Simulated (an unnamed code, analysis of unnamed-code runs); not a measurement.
# Can an added hole hop between Cr atoms in Na3CrF6 (P2_1/c)?

Question: does an added hole stay on the Cr atom where it is started in Na3CrF6 (P2_1/c), and if so, how high is the barrier for a hop to another Cr site nearby? Model: a cell of 80 host atoms.

Method: plane-wave PAW DFT, PBEsol+U; relaxation of all atoms of a supercell at fixed charge in a uniform background; PAW set soft_1, in the unnamed code.

This is a report of a sequence of runs, with most program output left out.

### Step 1. The starting structure

The cell holds 80 atoms: 24 Na, 8 Cr and 48 F. Its edges and angles: a = 14.626 Å, b = 9.765 Å, c = 14.626 Å, α = 131.5°, β = 133.9°, γ = 78.2°. It derives from Na3CrF6 (space group P2_1/c). Nearest the centre at fractional (0.500, 0.500, 0.500): F60 at 1.61 Å, F49 at 1.61 Å, Na9 at 1.96 Å, Na4 at 1.96 Å, F34 at 2.47 Å, F43 at 2.47 Å, Cr28 at 2.74 Å, Cr27 at 2.74 Å.

Hubbard terms: Cr d 5.0 eV. They were chosen, not fitted, to curb self-interaction in the shells named, the trial site's among them. The two sites are Cr28 and Cr27. The cell's shortest repeat is 9.8 Å. The host's moments were started antiferromagnetic in the unit cell, high spin; both sites carry the same spin direction.

### Step 2. The cell without the carrier

The neutral cell is relaxed first, from small random displacements, so that bond lengths and moments with the carrier can be set beside those of a relaxed cell without it.

Contents of neutral.relax/input.yaml:

```yaml
crystal:
  lattice:
    - [-10.88061089, 5.72153369, 7.92366829]
    - [0.07475951, -5.72153368, 7.91327245]
    - [10.88061089, 5.72153368, -7.92366828]
  atoms:
    - { symbol: Na, position: [0.150905, 0.234627, 0.641883] }
    - { symbol: Na, position: [0.150905, 0.734627, 0.141883] }
    - { symbol: Na, position: [0.650905, 0.234627, 0.141883] }
    - { symbol: Na, position: [0.650905, 0.734627, 0.641883] }
    - { symbol: Na, position: [0.407256, 0.015373, 0.666278] }
    - { symbol: Na, position: [0.407256, 0.515373, 0.166278] }
    - { symbol: Na, position: [0.907256, 0.015373, 0.166278] }
    - { symbol: Na, position: [0.907256, 0.515373, 0.666278] }
[... 68 atom lines left out ...]
    - { symbol: F, position: [0.083584, 0.416152, 0.774177] }
    - { symbol: F, position: [0.083584, 0.916152, 0.274177] }
    - { symbol: F, position: [0.583584, 0.416152, 0.274177] }
    - { symbol: F, position: [0.583584, 0.916152, 0.774177] }
basis:
  ecutwfc: 420
  xc_grid: 2
hamiltonian:
  xc: pbesol
  hubbard:
    sites: [{ species: Cr, l: d, u_eff: 5.0 }]
    projectors: ortho-atomic
  pseudopotentials: { kind: paw, paw: { folder: soft_1 }, xc_functional: pbe }
kpoints:
  mp_grid: { grid: [1, 1, 1] }
magnetization:
  spin_polarized: true
  initial_magnetization: 0
  spin_locking: { lock_magnetization: hard }
scf:
  occupations: { method: fermi_dirac, width: 0.01 }
  max_iter: 120
  lower_state_search: "off"
output:
  forces: true
relax:
  f_tol: 0.02
  max_steps: 70
  random_displacement: { amplitude: 0.04, seed: 9438 }
checkpoint:
  write: "../neutral.relax.run"
  compress: false
  write_wavefunctions: true
  write_every: 100000
```

Command:

```bash
> dft run input.yaml --threads 8 --pin off --max-ram 17899MiB --backend cpu --events-out ev --progress --plain --runs-dir out
```

Wall time 43 s (8 threads of Arm Neoverse V2, shared host); peak memory 2.8 GiB; 5.4 min of CPU time.

The largest displacement from an ideal site is 0.016 Å.

### Step 3. The hole on the first site

The nearest neighbour or neighbours of the site start displaced and the site's starting moment is changed by the carrier's spin, since a carrier doesn't trap itself in the undistorted lattice.

Contents of A.relax/input.yaml:

```yaml
crystal:
  lattice:
    - [-10.88061089, 5.72153369, 7.92366829]
    - [0.07475951, -5.72153368, 7.91327245]
    - [10.88061089, 5.72153368, -7.92366828]
  atoms:
    - { symbol: Na, position: [0.149755, 0.232657, 0.640493] }
    - { symbol: Na, position: [0.150299, 0.733829, 0.140874] }
    - { symbol: Na, position: [0.649767, 0.233477, 0.14088] }
    - { symbol: Na, position: [0.650728, 0.734409, 0.641295] }
    - { symbol: Na, position: [0.407259, 0.01526, 0.665867] }
    - { symbol: Na, position: [0.407072, 0.51543, 0.16563] }
    - { symbol: Na, position: [0.906673, 0.014909, 0.165425] }
    - { symbol: Na, position: [0.906936, 0.514675, 0.66518] }
[... 68 atom lines left out ...]
    - { symbol: F, position: [0.082903, 0.416175, 0.773153] }
    - { symbol: F, position: [0.082724, 0.91548, 0.272721] }
    - { symbol: F, position: [0.582851, 0.416659, 0.273629] }
    - { symbol: F, position: [0.578897, 0.907351, 0.772152] }
total_charge: 1
basis:
  ecutwfc: 420
  xc_grid: 2
hamiltonian:
  xc: pbesol
  hubbard:
    sites: [{ species: Cr, l: d, u_eff: 5.0 }]
    projectors: ortho-atomic
  pseudopotentials: { kind: paw, paw: { folder: soft_1 }, xc_functional: pbe }
kpoints:
  mp_grid: { grid: [1, 1, 1] }
magnetization:
  spin_polarized: true
  initial_magnetization: -1
  spin_locking: { lock_magnetization: hard }
scf:
  occupations: { method: fermi_dirac, width: 0.01 }
  max_iter: 120
  lower_state_search: "off"
output:
  forces: true
relax:
  f_tol: 0.015
  max_steps: 70
  escape_saddle: false
checkpoint:
  write: "../A.relax.run"
  compress: false
  write_wavefunctions: true
  write_every: 100000
```

Wall time 3.9 min (8 threads); peak memory 2.8 GiB.

The steps of the relaxation:

```csv
step,energy less that of the first step (eV),largest force component (eV/Å)
1,0.0000,0.5740
2,-0.1804,0.1782
3,-0.2583,0.2155
4,-0.0216,0.4062
5,-0.2926,0.1203
6,-0.2981,0.0277
7,-0.3007,0.0335
8,-0.3027,0.0272
9,-0.3032,0.0135
10,-0.3032,0.0120
```

Relaxation step 4 was tried and not accepted.

The atoms that moved most (Å):

```csv
atom,dx,dy,dz,length
Na3,0.143,-0.018,0.119,0.187
Na9,-0.145,0.020,-0.109,0.182
F49,0.072,0.077,-0.103,0.147
Na10,0.125,-0.040,-0.060,0.144
F59,-0.074,-0.076,0.096,0.143
Na4,-0.124,0.036,0.055,0.140
Na15,0.013,0.092,-0.096,0.133
Na5,-0.015,-0.093,0.094,0.133
```

The moves above count from the input, in which the site's nearest neighbours were already displaced; the distances below compare with the cell without the carrier.

Distances from Cr28 without and with the hole:

```csv
atom,without (Å),with (Å)
F44,1.93,1.83
F34,1.93,1.83
F70,1.93,1.84
F80,1.93,1.84
F50,1.92,1.84
F60,1.92,1.84
```

The largest changes of the moments are -0.73 μB on Cr28, -0.02 μB on F34 and -0.02 μB on F44. The largest part sits on the chosen site.

### Step 4. The hole on the second site

The same start is made on the second site, to get the end of the hop.

Contents of B.relax/input.yaml:

```yaml
crystal:
  lattice:
    - [-10.88061089, 5.72153369, 7.92366829]
    - [0.07475951, -5.72153368, 7.91327245]
    - [10.88061089, 5.72153368, -7.92366828]
  atoms:
    - { symbol: Na, position: [0.149755, 0.232657, 0.640493] }
    - { symbol: Na, position: [0.150299, 0.733829, 0.140874] }
[... 1 atom line left out ...]
    - { symbol: Na, position: [0.650728, 0.734409, 0.641295] }
[... 4 atom lines left out ...]
    - { symbol: Na, position: [0.348664, 0.26435, 0.356944] }
[... 24 atom lines left out ...]
    - { symbol: F, position: [0.323955, 0.591807, 0.489398] }
[... 8 atom lines left out ...]
    - { symbol: F, position: [0.666055, 0.399005, 0.495482] }
[... 5 atom lines left out ...]
    - { symbol: F, position: [0.439684, 0.43434, 0.325302] }
[... 10 atom lines left out ...]
    - { symbol: F, position: [0.562528, 0.554113, 0.668975] }
[... 19 atom lines left out ...]
    - { symbol: F, position: [0.583286, 0.916007, 0.773448] }
total_charge: 1
basis:
  ecutwfc: 420
  xc_grid: 2
hamiltonian:
  xc: pbesol
  hubbard:
    sites: [{ species: Cr, l: d, u_eff: 5.0 }]
    projectors: ortho-atomic
  pseudopotentials: { kind: paw, paw: { folder: soft_1 }, xc_functional: pbe }
kpoints:
  mp_grid: { grid: [1, 1, 1] }
magnetization:
  spin_polarized: true
  initial_magnetization: -1
  spin_locking: { lock_magnetization: hard }
scf:
  occupations: { method: fermi_dirac, width: 0.01 }
  max_iter: 120
  lower_state_search: "off"
output:
  forces: true
relax:
  f_tol: 0.015
  max_steps: 70
  escape_saddle: false
checkpoint:
  write: "../B.relax.run"
  compress: false
  write_wavefunctions: true
  write_every: 100000
```

Elapsed: 4.2 min, on 8 threads; peak memory 2.8 GiB.

Distances from Cr27 without and with the hole:

```csv
atom,without (Å),with (Å)
F43,1.93,1.83
F33,1.93,1.83
F79,1.93,1.84
F69,1.93,1.84
F59,1.92,1.85
F49,1.92,1.85
```

The largest changes of the moments are -0.73 μB on Cr27, -0.02 μB on F43 and -0.02 μB on F33. The largest part sits on the chosen site.

### Step 5. Points on the line between the two structures

All atoms move on the straight line between the two relaxed structures, 4.51 amu^1/2 Å long in mass-weighted terms. Each point starts from the state of the point before, once from either end, so that both localised states can be followed; the midpoint is also started with the carrier shared.

Contents of A.x0500/input.yaml:

```yaml
crystal:
  lattice:
    - [-10.88061089, 5.72153369, 7.92366829]
    - [0.07475951, -5.72153368, 7.91327245]
    - [10.88061089, 5.72153368, -7.92366828]
  atoms:
    - { symbol: Na, position: [0.149051, 0.231701, 0.638093] }
    - { symbol: Na, position: [0.148996, 0.731714, 0.138127] }
[... 1 atom line left out ...]
    - { symbol: Na, position: [0.656433, 0.745786, 0.648176] }
[... 4 atom lines left out ...]
    - { symbol: Na, position: [0.342623, 0.253174, 0.350233] }
[... 24 atom lines left out ...]
    - { symbol: F, position: [0.327269, 0.598108, 0.497037] }
[... 8 atom lines left out ...]
    - { symbol: F, position: [0.671943, 0.400732, 0.501365] }
[... 5 atom lines left out ...]
    - { symbol: F, position: [0.439813, 0.440876, 0.332619] }
[... 10 atom lines left out ...]
    - { symbol: F, position: [0.559463, 0.558241, 0.66596] }
[... 19 atom lines left out ...]
    - { symbol: F, position: [0.580915, 0.914834, 0.774802] }
total_charge: 1
basis:
  ecutwfc: 420
  xc_grid: 2
hamiltonian:
  xc: pbesol
  hubbard:
    sites: [{ species: Cr, l: d, u_eff: 5.0 }]
    projectors: ortho-atomic
  pseudopotentials: { kind: paw, paw: { folder: soft_1 }, xc_functional: pbe }
kpoints:
  mp_grid: { grid: [1, 1, 1] }
magnetization:
  spin_polarized: true
  initial_magnetization: -1
  spin_locking: { lock_magnetization: hard }
scf:
  occupations: { method: fermi_dirac, width: 0.01 }
  max_iter: 120
  lower_state_search: "off"
output:
  forces: true
  eigenvalues: true
  eigenstates: { localisation: true }
  write_density: true
  write_potential: true
  volumetric_format: npy
checkpoint:
  read: "../A.x0375.run"
  write: "../A.x0500.run"
  compress: false
  write_wavefunctions: true
  write_every: 100000
```

Elapsed: 42 s, on 8 threads; peak memory 2.7 GiB; 5.3 min of CPU time.

States next to the filling edge at the first k-point, on the run's own zero (eigenstates.tsv). The participation number counts the atoms that a state is spread over, of 80; bands count from 0.

```csv
spin,band,energy (eV),occupation,participation,largest share on,share
down,326,2.311,1.00,13.0,Cr31,0.14
down,327,2.335,1.00,12.6,Cr29,0.15
down,328,2.342,1.00,12.7,Cr31,0.15
down,329,2.357,1.00,12.7,Cr32,0.15
down,330,2.376,1.00,13.3,Cr31,0.15
down,331,2.407,1.00,13.4,Cr32,0.14
down,332,7.059,0.00,7.1,Cr29,0.20
down,333,7.064,0.00,8.6,Cr29,0.20
down,334,7.106,0.00,4.9,Cr29,0.35
down,335,7.106,0.00,6.9,Cr30,0.27
down,336,7.149,0.00,6.2,Cr31,0.25
up,325,2.273,1.00,6.7,Cr26,0.26
up,326,2.313,1.00,6.6,Cr26,0.26
up,327,2.331,1.00,6.9,Cr26,0.26
up,328,2.342,1.00,7.2,Cr25,0.26
up,329,2.349,1.00,7.2,Cr25,0.24
up,330,2.505,0.76,5.6,Cr27,0.29
up,331,2.528,0.24,5.5,Cr27,0.29
up,332,6.474,0.00,2.1,Cr27,0.67
up,333,6.477,0.00,2.2,Cr28,0.67
up,334,6.536,0.00,3.9,Cr27,0.36
up,335,6.567,0.00,3.9,Cr28,0.37
```

Spin density in the ac plane at fractional y = 0.500, through the centre, with atoms of Na and Cr and F within 0.45 Å of it.

Ten even steps from '0' (-3.4 e/Å³) to '9' (0.0 e/Å³), each cell a mean:
```
99999999999999999973269999999999999999999
99999999999999999988999999999999999999999
99999999999999999999999999999999999999999
99999999999999999999999999999999999999999
99999999999999999999999999999999999999999
99999999999999999999999999999999999999999
99999999999999999999999999999999999999999
99999999999999999999999999999999999999999
99999999999999999999999999999999999999999
99999999999999999999999999999999999999999
76799999999999999999999999999999999999999
03799999999999999999999999999999999999984
48999999999999999999999999999999999999852
99999999999999999999999999999999999999888
99999999999999999999999999999999999999999
99999999999999999999999999999999999999999
99999999999999999999999999999999999999999
99999999999999999999999999999999999999999
99999999999999999999999999999999999999999
99999999999999999999999999999999999999999
99999999999999999999999999999999999999999
99999999999999999999999999999999999999999
99999999999999999999876899999999999999999
99999999999999999996115899999999999999999
```
Columns run along a (14.6 Å), rows up along c (14.6 Å). Atoms in or near the plane, at fractional coordinates: Na at (0.41, 0.16), Na at (0.91, 0.67), Na at (0.09, 0.33), Na at (0.59, 0.84), Na at (0.25, 0.25), Na at (0.75, 0.75), Cr at (0.00, 0.50), Cr at (0.50, 0.00), F at (0.44, 0.33), F at (0.94, 0.83), F at (0.06, 0.17), F at (0.56, 0.67).

Valence density in the ac plane at fractional y = 0.500, through the centre, with atoms of Na and Cr and F within 0.45 Å of it. It is the smooth field of the valence electrons, not physical close to the nuclei.

Values in units of 1e0 e/Å³, 13 rows by 16 columns, each cell a mean:
```
0.2 0.1 0.1 0.1 0.0 0.1 0.4 5.3 2.4 0.2 0.1 0.1 0.9 0.8 0.1 0.2
0.5 0.3 0.7 0.1 0.0 0.2 0.2 0.2 0.1 5.7 3.0 0.2 0.7 0.1 0.6 3.4
0.2 1.1 0.4 0.0 0.0 0.1 0.0 0.1 0.5 3.9 0.2 0.6 4.4 0.3 0.9 0.7
0.1 0.1 0.0 0.0 0.0 0.1 0.6 0.3 0.1 0.2 0.1 5.3 4.6 0.1 1.1 1.2
0.1 0.1 0.2 0.1 0.0 0.6 1.2 0.2 2.4 1.5 0.1 0.2 0.2 0.8 9.6 1.2
2.3 0.6 0.2 0.0 0.0 0.2 0.1 0.4 1.1 0.1 0.3 0.9 0.2 0.3 0.3 0.3
8.1 0.3 0.1 0.0 0.2 0.4 0.1 0.1 0.1 0.1 0.3 0.1 0.0 0.1 0.2 6.3
0.2 0.5 0.8 0.1 0.9 0.4 0.1 1.6 0.7 0.1 0.2 0.1 0.0 0.1 0.4 1.3
0.6 9.7 1.8 0.1 0.4 0.1 0.9 2.2 0.2 1.2 0.8 0.1 0.1 0.2 0.1 0.1
0.4 0.6 0.1 3.9 8.0 0.2 0.1 0.1 0.2 0.4 0.1 0.0 0.0 0.0 0.1 0.2
0.9 1.6 0.2 2.3 0.6 0.2 5.5 1.4 0.1 0.1 0.1 0.1 0.0 0.4 1.4 0.3
2.8 0.8 0.1 0.8 0.3 1.4 5.0 0.2 0.2 0.3 0.2 0.0 0.1 0.4 0.3 0.3
0.1 0.1 0.5 0.8 0.1 0.1 0.1 2.4 8.0 0.7 0.1 0.0 0.0 0.1 0.1 0.1
```
Columns run along a (14.6 Å), rows up along c (14.6 Å). Atoms in or near the plane, at fractional coordinates: Na at (0.41, 0.16), Na at (0.91, 0.67), Na at (0.09, 0.33), Na at (0.59, 0.84), Na at (0.25, 0.25), Na at (0.75, 0.75), Cr at (0.00, 0.50), Cr at (0.50, 0.00), F at (0.44, 0.33), F at (0.94, 0.83), F at (0.06, 0.17), F at (0.56, 0.67).

Electrostatic potential energy in the ac plane at fractional y = 0.500, through the centre, with atoms of Na and Cr and F within 0.45 Å of it. With pseudopotentials it is smooth inside the atoms' cores, unlike the true potential.

Ten even steps from '0' (-40 eV) to '9' (9 eV), each cell a mean:
```
99999999999999998622236899999999978999999
89999999999999998534689998788998558999998
69999999999999998889999841158998899999732
99997589999999999999997100489999989996226
99975899999999999999984136999974358997789
99999999999999999999988899998500169999999
99999999999999999899999999985003799997557
99999999999999964699998679987679999830038
99999999999999857999952379999999997200489
98778999999999999999535899999889987457999
42258999999999999999999999987799999999997
32379999999999999999999999999999999999842
24799999999988999999999999999999999998422
79999888999768999998789999999999999987434
99974248999899999842389999999999999998889
98400169999998998435899975699999999999999
86113799996447999889999757999999999999999
87789999730038999999999999999999999999999
99999997201489998767899999999999999998899
98657997568999962017999999999999999855899
62149999999998500169999999999999999779999
44799999768997425899987788999999999999998
99999996579998899998532369999999999999999
99999998999999999863232589999999999999999
```
Columns run along a (14.6 Å; values clipped at the 3rd and 97th percentile), rows up along c (14.6 Å). Atoms in or near the plane, at fractional coordinates: Na at (0.41, 0.16), Na at (0.91, 0.67), Na at (0.09, 0.33), Na at (0.59, 0.84), Na at (0.25, 0.25), Na at (0.75, 0.75), Cr at (0.00, 0.50), Cr at (0.50, 0.00), F at (0.44, 0.33), F at (0.94, 0.83), F at (0.06, 0.17), F at (0.56, 0.67).

Free energies from the first end:

```csv
started from,fraction,energy (eV),moment change on Cr28 (μB),on Cr27 (μB)
first site,0,0.000,-0.73,0.00
first site,0.125,0.029,-0.70,-0.01
first site,0.25,0.082,-0.53,-0.09
first site,0.375,0.109,-0.39,-0.18
first site,0.5,0.117,-0.27,-0.27
first site,0.625,0.109,-0.18,-0.38
second site,0.875,0.029,-0.01,-0.70
second site,0.75,0.082,-0.09,-0.53
second site,0.625,0.109,-0.18,-0.38
second site,0.5,0.117,-0.27,-0.27
second site,0.375,0.109,-0.39,-0.18
shared,0.5,0.099,-0.27,-0.27
second site,1,0.000,0.00,-0.73
```

### Step 6. Results

```yaml
distance_of_the_two_sites_without_the_carrier: 5.47 Å
```

What this shows: The highest point of the line lies 0.11 eV above the first end, but there the hole is shared along a chain of sites and their images, so this is no barrier of a single pair, which may be higher, and the image-charge term need not cancel. The second site lies about half a repeat away: the first meets it and its image at 5.47 and 5.48 Å, so the cell models a chain, and nothing is concluded on the coupling of a single pair. No run compares the localised hole with one spread in the band, so its binding is unknown. The magnetic order was assumed and need not be the ground state. The total moment is locked, so a carrier of the other spin direction was not tried. The program's search for lower electronic states was switched off in all runs, so that each state is followed; none is shown to be the lowest at its structure. No image-charge correction is applied; it nearly cancels along the line while the charge stays localised. What this leaves open: sampling at the zone centre alone can move energies of charged and open-shell states by tenths of an eV or more in cells of this size; gap and trapping depend on the U chosen (Cr d 5.0 eV).

[Logs are printed without paths, hosts, clocks, repeated set-up lines and the standing remarks that a program may print on its own settings, such as how far it seeks lower states.]

[Hosts, paths, dates, database ids (printed as entryN), source tags and the programs' standing remarks are cut or masked in the printed files.]
